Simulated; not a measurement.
# SiC (F-43m): Fe_Si, q = +1, part 2 of 2

One charge state (+1) of a substitutional impurity in SiC (F-43m), run in a cell of 54 host atoms with 1 Si taken out and 1 Fe put in.

Plane-wave PAW DFT, r2SCAN; relaxation and single points of a defect supercell at fixed charge in a uniform background.

So far: Set-up; Geometry, r2SCAN.

### Step 3. Levels and charges at this geometry

Level of this step: plane-wave PAW DFT, r2SCAN; single point of a charged defect supercell on the structure relaxed with r2SCAN; PAW set soft_1.

This run also reports how far each state near the gap is spread, and the spin density at the nuclei.

Contents of qp1_M1.point/input.yaml:

```yaml
crystal:
  checkpoint: "../qp1_M1.relax.run"
  host: checkpoint
total_charge: 1
basis:
  ecutwfc: 500
  xc_grid: 2
hamiltonian:
  xc: r2scan
  pseudopotentials: { kind: paw, paw: { folder: soft_1 } }
kpoints:
  mp_grid: { grid: [2, 2, 2], shift: [0.5, 0.5, 0.5] }
magnetization:
  spin_polarized: true
  initial_magnetization: 1
  spin_locking: { lock_magnetization: hard }
scf:
  occupations: { method: fixed }
  max_iter: 80
output:
  forces: true
  eigenvalues: true
  charged_corrections:
    epsilon: 7.06
    static_epsilon: 10.43
    defect_position: [0.333333, 0.666667, 0.666667]
  eigenstates: { localisation: true }
  populations: true
  efg: {}
  band_densities: [{ bands: [v1, v1] }, { bands: [c1, c1] }]
  write_density: true
  write_potential: true
  volumetric_format: npy
  elf: true
checkpoint:
  read: "../qp1_M1.relax.run"
  write: "../qp1_M1.point.run"
  compress: false
  write_wavefunctions: false
  write_every: 100000
```

Launch:

```sh
$ dft run input.yaml --threads 4 --pin off --max-ram 7536MiB --backend cpu --events-out ev --progress --plain --runs-dir out
```

Numbers of over 12 decimals in the logs are rounded to 6 here.

What it wrote:

```text
[...]
crystal.checkpoint: the structure is that of <dir>, a `relax` run, at its step 7: its result, under r2scan at a charge of 1 e; 54 atoms read, 0 with a starting moment; crystal.structure_sha256 for this input is
[...]
Crystal: 54 atoms, lattice volume = 558.142 Å³
Basis set: ecut = 500 eV, 14163 PW (Γ), exchange–correlation on 144×144×144 points (8 copies of the dense FFT grid, shifted against one another)
Bands: 168, of which v1, the nominal top of the filled ones, is band 114 counted from 1 (113 counted from 0)
Symmetry: 1 space group operations
[...]
k-points: 4 of 8 (time reversal used)
[...]
Stability of the state it starts from, as read at its close in the collinear treatment: not read, because the mixer in use, unlike msr1, does not test its closes by its own steps (another_mixer); its run was given moments
Starting moments: Σ|m| = 1 μB on 54 of 54 sites; this step starts from the density that it was given
[...]
SCF iter   1: F=—  HF=-27919.183515 eV  |F-HF|=—  |Δ(HF+E_count)|=         —  Δρ=2.16e-6 (↑1.75e-6 ↓2.16e-6)  dr2=4.52e-8  dr2_τ=3.46e-10  dr2_m=1.10e-9  M=1.000 μB ∫|m|=1.649 μB  β_m=1.20  ethr=6.30e-11  ⟨swp⟩=3.0  Hψ=3156  notcnv=0
[...]
SCF iter   2: F=-27919.183515 eV  HF=-27919.183515 eV  |F-HF|=5.38e-8  |Δ(HF+E_count)|=   3.04e-8  Δρ=1.73e-6 (↑1.35e-6 ↓1.73e-6)  dr2=2.67e-8  dr2_τ=2.09e-10  dr2_m=8.13e-10  M=1.000 μB ∫|m|=1.649 μB  ethr=1.99e-11  ⟨swp⟩=7.0  Hψ=6421  notcnv=0
SCF 1 converged in 2 iterations: F = -27919.183515 eV  dr2 = 2.67e-8
[...]
this state was not tested for a lower state beside it, because the mixer in use, unlike msr1, does not test its closes by its own steps (another_mixer; see scf.mixing.algorithm and scf.lower_state_search)
SCF converged after 2 iterations
Magnetization: 1.0000 μB (114.0000 up, 113.0000 down)
Absolute magnetization: 1.6540 μB (∫|ρ↑−ρ↓|, with the PAW one-centre terms)
[...]
Per-site moments (μB) at R_I (Å): [(4.724141135933487e-6, 0.777049), (-0.000453377, 0.775704), (1.0688779408312262e-5, 0.776944), [... 51 left out ...]
Free energy (F): -27919.183515 eV
[...]
Internal energy: -27919.183515 eV  (E = F + TS)
E sigma→0 (E₀):  -27919.183515 eV
Fermi energy:    9.874845 (↑ 9.391062, ↓ 9.874845) eV
[...]
--- Forces (eV/Å), atoms counted from 1 ---
  atom   1  Si    -0.00116016     0.00249165     0.00089497
  atom   2  C     -0.00018459     0.00002453     0.00055135
  [... 10 atoms left out ...]
  atom  13  Si    -0.00217205     0.00292143     0.00028003
  [... 4 atoms left out ...]
  atom  18  C      0.00182579     0.00057006     0.00061661
  [... 4 atoms left out ...]
  atom  23  Si     0.00179524     0.00105304    -0.00115412
  [... 1 atom left out ...]
  atom  25  Si    -0.00223565    -0.00487348     0.00635767
  [... 3 atoms left out ...]
  atom  29  Si     0.00799802     0.00108067     0.00596187
  atom  30  C      0.00169173    -0.00096421     0.00088755
  [... 3 atoms left out ...]
  atom  34  C     -0.00018748     0.00013823     0.00056606
  atom  35  Fe    -0.00866011     0.00545906    -0.00509783
  atom  36  C     -0.00049657    -0.00160775    -0.00251895
  [... 14 atoms left out ...]
  atom  51  Si     0.00282523     0.00184932    -0.00437359
  [... 3 atoms left out ...]
  max |Σ_I F_I| component: 4.38e-3 eV/Å
--- PAW observables at the nuclei: V_zz in 10²¹ V/m², potentials from the cell's mean, atoms counted from 1 ---
  [... 24 lines on atoms farther from the defect left out ...]
  atom  13  Si V_zz =    +1.587938   η = 0.4530   by run symmetry: allowed
            electrostatic potential = -1361.416792 V   contact ρ = 12850.916497 e/Å³   contact ρ_s (e/Å³): all electrons +0.213035, valence +0.205670
  [... 8 lines on atoms farther from the defect left out ...]
  atom  18  C  V_zz =    +1.407304   η = 0.2504   by run symmetry: allowed
[...]
atom  23  Si V_zz =    +1.669429   η = 0.5135   by run symmetry: allowed
[...]
atom  25  Si V_zz =    +1.059706   η = 0.4628   by run symmetry: allowed
[...]
atom  29  Si V_zz =    +1.607265   η = 0.5017   by run symmetry: allowed
[...]
atom  30  C  V_zz =    +1.440912   η = 0.3011   by run symmetry: allowed
[...]
atom  34  C  V_zz =    +1.407939   η = 0.2502   by run symmetry: allowed
[...]
atom  35  Fe V_zz =   +13.477487   η = 0.0106   by run symmetry: allowed
[...]
atom  36  C  V_zz =    +1.434731   η = 0.2606   by run symmetry: allowed
[...]
atom  51  Si V_zz =    +1.589735   η = 0.4521   by run symmetry: allowed
[...]
--- Charged-cell corrections in eV (Makov–Payne, q = +1.000 e, ε = 7.060 of the electrons, 10.430 with the ions) ---
[...]
E_corr1          = +0.357746  (monopole, q²α_M/2εL)
  F Makov-Payne    = n/a  (the rows are of the electrons' constant alone; dft place-levels tells what screens the charge)
[...]
--- Band table (eV; the first three rows and the last of 8) ---
[...]
[... further k-points left out ...]
--- Löwdin populations: 54 sites ---
  site symbol       q [e]    m [muB]
     0     Si      2.9306     0.0000
     1      C      4.9618    -0.0007
  [... 10 atoms left out ...]
    12     Si      2.9499     0.0176
  [... 4 atoms left out ...]
    17      C      4.8434    -0.0635
  [... 4 atoms left out ...]
    22     Si      2.9497     0.0183
  [... 1 atom left out ...]
    24     Si      2.9554     0.0045
  [... 3 atoms left out ...]
    28     Si      2.9487     0.0179
    29      C      4.8438    -0.0659
  [... 3 atoms left out ...]
    33      C      4.8434    -0.0635
    34     Fe     15.0056     1.1868
    35      C      4.8424    -0.0670
  [... 14 atoms left out ...]
    50     Si      2.9499     0.0176
  [... 3 atoms left out ...]
  spilling = 0.009357 (of n_electrons = 227.000000)
--- Band densities, each state counted as filled ---
  window                                       electrons  max residual (eV)  cut levels
  bands: [v1, v1]                    1.000000 + 1.000000             4.7e-5           0
  bands: [c1, c1]                    1.000000 + 1.000000             6.2e-5           0
```

Run time: 61 s. Hardware: 4 threads of Arm Neoverse V1, shared host; peak memory 2.8 GiB; 3.9 min of CPU time.

States next to the filling edge at the first k-point, on the run's own zero (eigenstates.tsv). The participation number counts the atoms that a state is spread over, of 54; bands count from 0.

```csv
spin,band,energy (eV),occupation,participation,largest share on,share
down,107,8.686,1.00,34.8,C38,0.05
down,108,8.744,1.00,39.5,C32,0.04
down,109,8.764,1.00,39.8,C24,0.05
down,110,9.256,1.00,33.9,C38,0.05
down,111,9.265,1.00,34.2,C38,0.05
down,112,9.718,1.00,2.7,Fe35,0.60
down,113,10.406,0.00,2.1,Fe35,0.69
down,114,11.194,0.00,4.9,Fe35,0.41
down,115,11.448,0.00,5.4,Fe35,0.38
down,116,11.728,0.00,5.5,Fe35,0.40
down,117,12.512,0.00,48.3,Si9,0.03
up,108,8.684,1.00,34.3,C38,0.05
up,109,8.721,1.00,37.6,C32,0.05
up,110,8.880,1.00,30.8,Fe35,0.07
up,111,9.201,1.00,8.3,Fe35,0.33
up,112,9.252,1.00,33.5,C38,0.05
up,113,9.264,1.00,32.2,Fe35,0.08
up,114,10.839,0.00,5.4,Fe35,0.37
up,115,11.207,0.00,5.9,Fe35,0.34
up,116,11.210,0.00,6.0,Fe35,0.33
up,117,12.492,0.00,48.8,Si37,0.03
up,118,12.522,0.00,48.5,Si9,0.03
```

Under r2SCAN at the first k-point of a 2×2×2 shifted mesh, the highest filled state is spin down, spread over 3 of 54 atoms, and the lowest empty one, 0.69 eV above it, is spin down, spread over 2 of 54 atoms.

Löwdin populations of the atoms near the centre, and their excess over far atoms of the same element, which can also hold differences between inequivalent host sites (the log counts sites from 0):

```csv
atom,distance from the centre (Å),electrons,excess
Fe35,0.01,15.006,-
C30,1.88,4.844,-0.107
C36,1.89,4.842,-0.109
C18,1.89,4.843,-0.108
C34,1.89,4.843,-0.108
Si13,3.08,2.950,0.018
Si29,3.08,2.949,0.016
Si51,3.09,2.950,0.018
```

The largest moments in the atoms' spheres: Fe35 1.04, C36 -0.04, C30 -0.04, C18 -0.04, C34 -0.04, C54 -0.01 μB.

Isotropic hyperfine couplings from the contact spin densities (Fermi contact term with core polarisation, no dipolar part), the largest:

```csv
atom,isotope,distance from the centre (Å),contact spin density (e/Å³),A (MHz)
Si23,29Si,3.09,0.220,-29.0
Si29,29Si,3.08,0.219,-28.8
Si13,29Si,3.08,0.213,-28.1
Si51,29Si,3.09,0.213,-28.0
C36,13C,1.89,-0.139,-23.1
C30,13C,1.88,-0.135,-22.6
C34,13C,1.89,-0.135,-22.5
C18,13C,1.89,-0.135,-22.5
Fe35,57Fe,0.01,-0.327,-7.0
Si17,29Si,3.10,0.0425,-5.6
```

Spin density in the ac plane at fractional y = 0.667, through the centre, with atoms of Si and Fe within 0.45 Å of it.

Values in e/Å³, 13 rows by 16 columns, each cell a mean:
```
0.0 0.0 0.0 0.0 0.0 0.0 0.0 0.0 0.0 0.0 0.0 0.0 0.0 0.0 0.0 0.0
0.0 0.0 0.0 0.0 0.0 0.0 0.0 0.0 0.0 0.0 0.0 0.0 0.0 0.0 0.0 0.0
0.0 0.0 0.0 0.0 0.0 0.0 0.0 0.0 0.0 0.0 0.0 0.0 0.0 0.0 0.0 0.0
0.0 0.0 0.0 0.0 0.4 0.7 0.1 0.0 0.0 0.0 0.0 0.0 0.0 0.0 0.0 0.0
0.0 0.0 0.0 0.0 0.3 1.4 0.5 0.0 0.0 0.0 0.0 0.0 0.0 0.0 0.0 0.0
0.0 0.0 0.0 0.0 0.0 0.0 0.1 0.0 0.0 0.0 0.0 0.0 0.0 0.0 0.0 0.0
0.0 0.0 0.0 0.0 0.0 0.0 0.0 0.0 0.0 0.0 0.0 0.0 0.0 0.0 0.0 0.0
0.0 0.0 0.0 0.0 0.0 0.0 0.0 0.0 0.0 0.0 0.0 0.0 0.0 0.0 0.0 0.0
0.0 0.0 0.0 0.0 0.0 0.0 0.0 0.0 0.0 0.0 0.0 0.0 0.0 0.0 0.0 0.0
0.0 0.0 0.0 0.0 0.0 0.0 0.0 0.0 0.0 0.0 0.0 0.0 0.0 0.0 0.0 0.0
0.0 0.0 0.0 0.0 0.0 0.0 0.0 0.0 0.0 0.0 0.0 0.0 0.0 0.0 0.0 0.0
0.0 0.0 0.0 0.0 0.0 0.0 0.0 0.0 0.0 0.0 0.0 0.0 0.0 0.0 0.0 0.0
0.0 0.0 0.0 0.0 0.0 0.0 0.0 0.0 0.0 0.0 0.0 0.0 0.0 0.0 0.0 0.0
```
Columns run along a (9.2 Å), rows up along c (9.2 Å). Atoms in or near the plane, at fractional coordinates: Si at (0.00, 0.00), Si at (0.00, 0.33), Si at (0.00, 0.66), Si at (0.33, 0.00), Si at (0.33, 0.33), Fe at (0.33, 0.67), Si at (0.67, 0.00), Si at (0.67, 0.33), Si at (0.67, 0.66).

Valence density in the ac plane at fractional y = 0.667, through the centre, with atoms of Si and Fe within 0.45 Å of it. It is the smooth field of the valence electrons, not physical close to the nuclei.

Values in e/Å³, 13 rows by 16 columns, each cell a mean:
```
 0  0  0  0  0  0  0  0  0  0  0  0  0  0  0  0
 0  1  0  0  0  0  1  0  0  0  0  1  1  0  0  0
 1  1  1  0  0  0  1  1  0  0  0  1  1  1  0  0
 0  1  1  1  6 10  2  1  1  0  0  1  1  1  1  0
 0  0  0  0  4 18  7  0  0  0  0  0  0  0  0  0
 0  1  0  0  0  1  1  0  0  0  0  1  0  0  0  0
 1  1  1  0  0  0  1  1  0  0  0  1  1  0  0  0
 1  1  1  1  0  0  1  1  1  0  0  1  1  1  1  0
 0  0  0  0  0  0  0  0  0  0  0  0  0  0  0  0
 0  0  0  0  0  0  0  0  0  0  0  0  0  0  0  0
 1  1  0  0  0  0  1  1  0  0  0  1  1  0  0  0
 1  1  1  1  0  0  1  1  1  0  0  1  1  1  0  0
 0  1  1  1  0  0  1  1  1  0  0  0  1  1  1  0
```
Columns run along a (9.2 Å), rows up along c (9.2 Å). Atoms in or near the plane, at fractional coordinates: Si at (0.00, 0.00), Si at (0.00, 0.33), Si at (0.00, 0.66), Si at (0.33, 0.00), Si at (0.33, 0.33), Fe at (0.33, 0.67), Si at (0.67, 0.00), Si at (0.67, 0.33), Si at (0.67, 0.66).

Electrostatic potential energy in the ac plane at fractional y = 0.667, through the centre, with atoms of Si and Fe within 0.45 Å of it. With pseudopotentials it is smooth inside the atoms' cores, unlike the true potential.

Values in eV, 13 rows by 16 columns, each cell a mean:
```
-18 -17   7  10  -6 -17 -21   2  10   2 -16 -20  -7  10   8 -12
  3   2   9  11  10   5   1   7  11  11   7   1   4  10  11   9
  7  -1   4   8   2   5   1  -2   8   5   5   5  -2   7   6   4
-14   0   4   1 -25 -24  -8   2   5 -14 -19 -11   2   5  -6 -21
-12 -15   8   8 -17 -27 -25   2  10  -5 -15 -17  -7   9   3 -18
 -9  -6   8  11   8  -5 -10   4  11  10   0 -10  -1   9  11   4
  8   1   7   9   8   9   3   4  10   8   9   6   2   9   9   8
 -8   0   1   2 -16 -12   0  -1   5 -11 -16  -4  -1   4  -4 -18
-11 -11   8   5 -18  -8 -17   5   8 -11 -12 -16  -2   9  -2 -17
-17 -13   7  10   2 -14 -17   3  11   7  -9 -18  -6   9  10  -4
  7   4   9  10  10   9   4   7  11  10  10   6   5  10  10  10
  1  -1   1   4  -8  -3   1  -2   6  -3  -6   3  -3   4   1  -9
-14  -5   7   2 -21 -11 -11   6   7 -15 -13 -15   2   8  -5 -19
```
Columns run along a (9.2 Å; values clipped at the 3rd and 97th percentile), rows up along c (9.2 Å). Atoms in or near the plane, at fractional coordinates: Si at (0.00, 0.00), Si at (0.00, 0.33), Si at (0.00, 0.66), Si at (0.33, 0.00), Si at (0.33, 0.33), Fe at (0.33, 0.67), Si at (0.67, 0.00), Si at (0.67, 0.33), Si at (0.67, 0.66).

From the caveats of place-levels on the r2SCAN run of this state at a 2×2×2 shifted mesh, each cut to its opening words:

- charge +1 (1 μB): its alignment with the host at atomic sites is doubtful: the mean over the far sites moves by -0.1781 eV from their farther parts to their nearer, more than [...]
- charge +1 (1 μB): flagged: stability check not made

### Step 4. Outcome

| Property | Result |
| --- | --- |
| charge | +1 |
| total moment | 1.00 μB, locked in the input |
| energy gained in the first finished relaxation of this state as set up | 1.87 eV, from the randomly displaced start |
| largest displacement from the ideal sites | 0.03 Å |
| neighbours of Fe35 | C 1.88, C 1.89, C 1.89, C 1.89, Si 3.08, Si 3.09, Si 3.09, Si 3.09, Si 3.09, Si 3.09, Si 3.09, Si 3.09, Si 3.09, Si 3.09 Å |
| correction by place-levels, image charge and alignment (r2SCAN) | 0.28 eV |
| move of Fe35 off its site | 0.01 Å |
| highest filled state at the first k-point | spin down, spread over 3 of 54 atoms |
| lowest empty state at the first k-point | 0.69 eV above it, spin down, spread over 2 of 54 atoms |
| largest moment in an atom's sphere | 1.04 μB on Fe35 |
| largest contact hyperfine coupling | -29 MHz (29Si, Si23) |

What this shows: At charge +1 the cell relaxes by 1.87 eV from its start (a figure that depends in part on that start) in its first finished relaxation; after the last one (r2SCAN) atoms stand up to 0.03 Å from the ideal sites; at the first k-point the highest filled state is spread over 3 of 54 atoms and the lowest empty one lies 0.69 eV above it. place-levels (r2SCAN) holds charge +1 at 1 μB, and puts (+1/0) at 0.51 eV above the valence top, with a gap of 1.71 eV. The energy fell by 1.874 eV from the randomly displaced start; against the sites as typed, Si31 ends farthest off, by 0.03 Å, once the mean shift is taken out. Against a neutral run at the same places, place-levels reads the difference in charge as narrow (0.99 Å where it is widest against the cell, wide from 1.31 Å); the carrier so read can be that of either run. Keep in mind: r2SCAN makes the gap too small and tends to spread out bound carriers.

[Logs are printed without paths, hosts, clocks, repeated set-up lines and the standing remarks that a program may print on its own settings, such as how far it seeks lower states.]

[Hosts, paths, dates, database ids (printed as entryN), source tags and the programs' standing remarks are cut or masked in the printed files.]

[A defect's name tells the site on which it was built; relaxed atoms can leave that site.]

[For some hosts the program warned that the k-mesh of the response run may be too coarse for force constants and the static dielectric constant; such warnings are not shown here.]
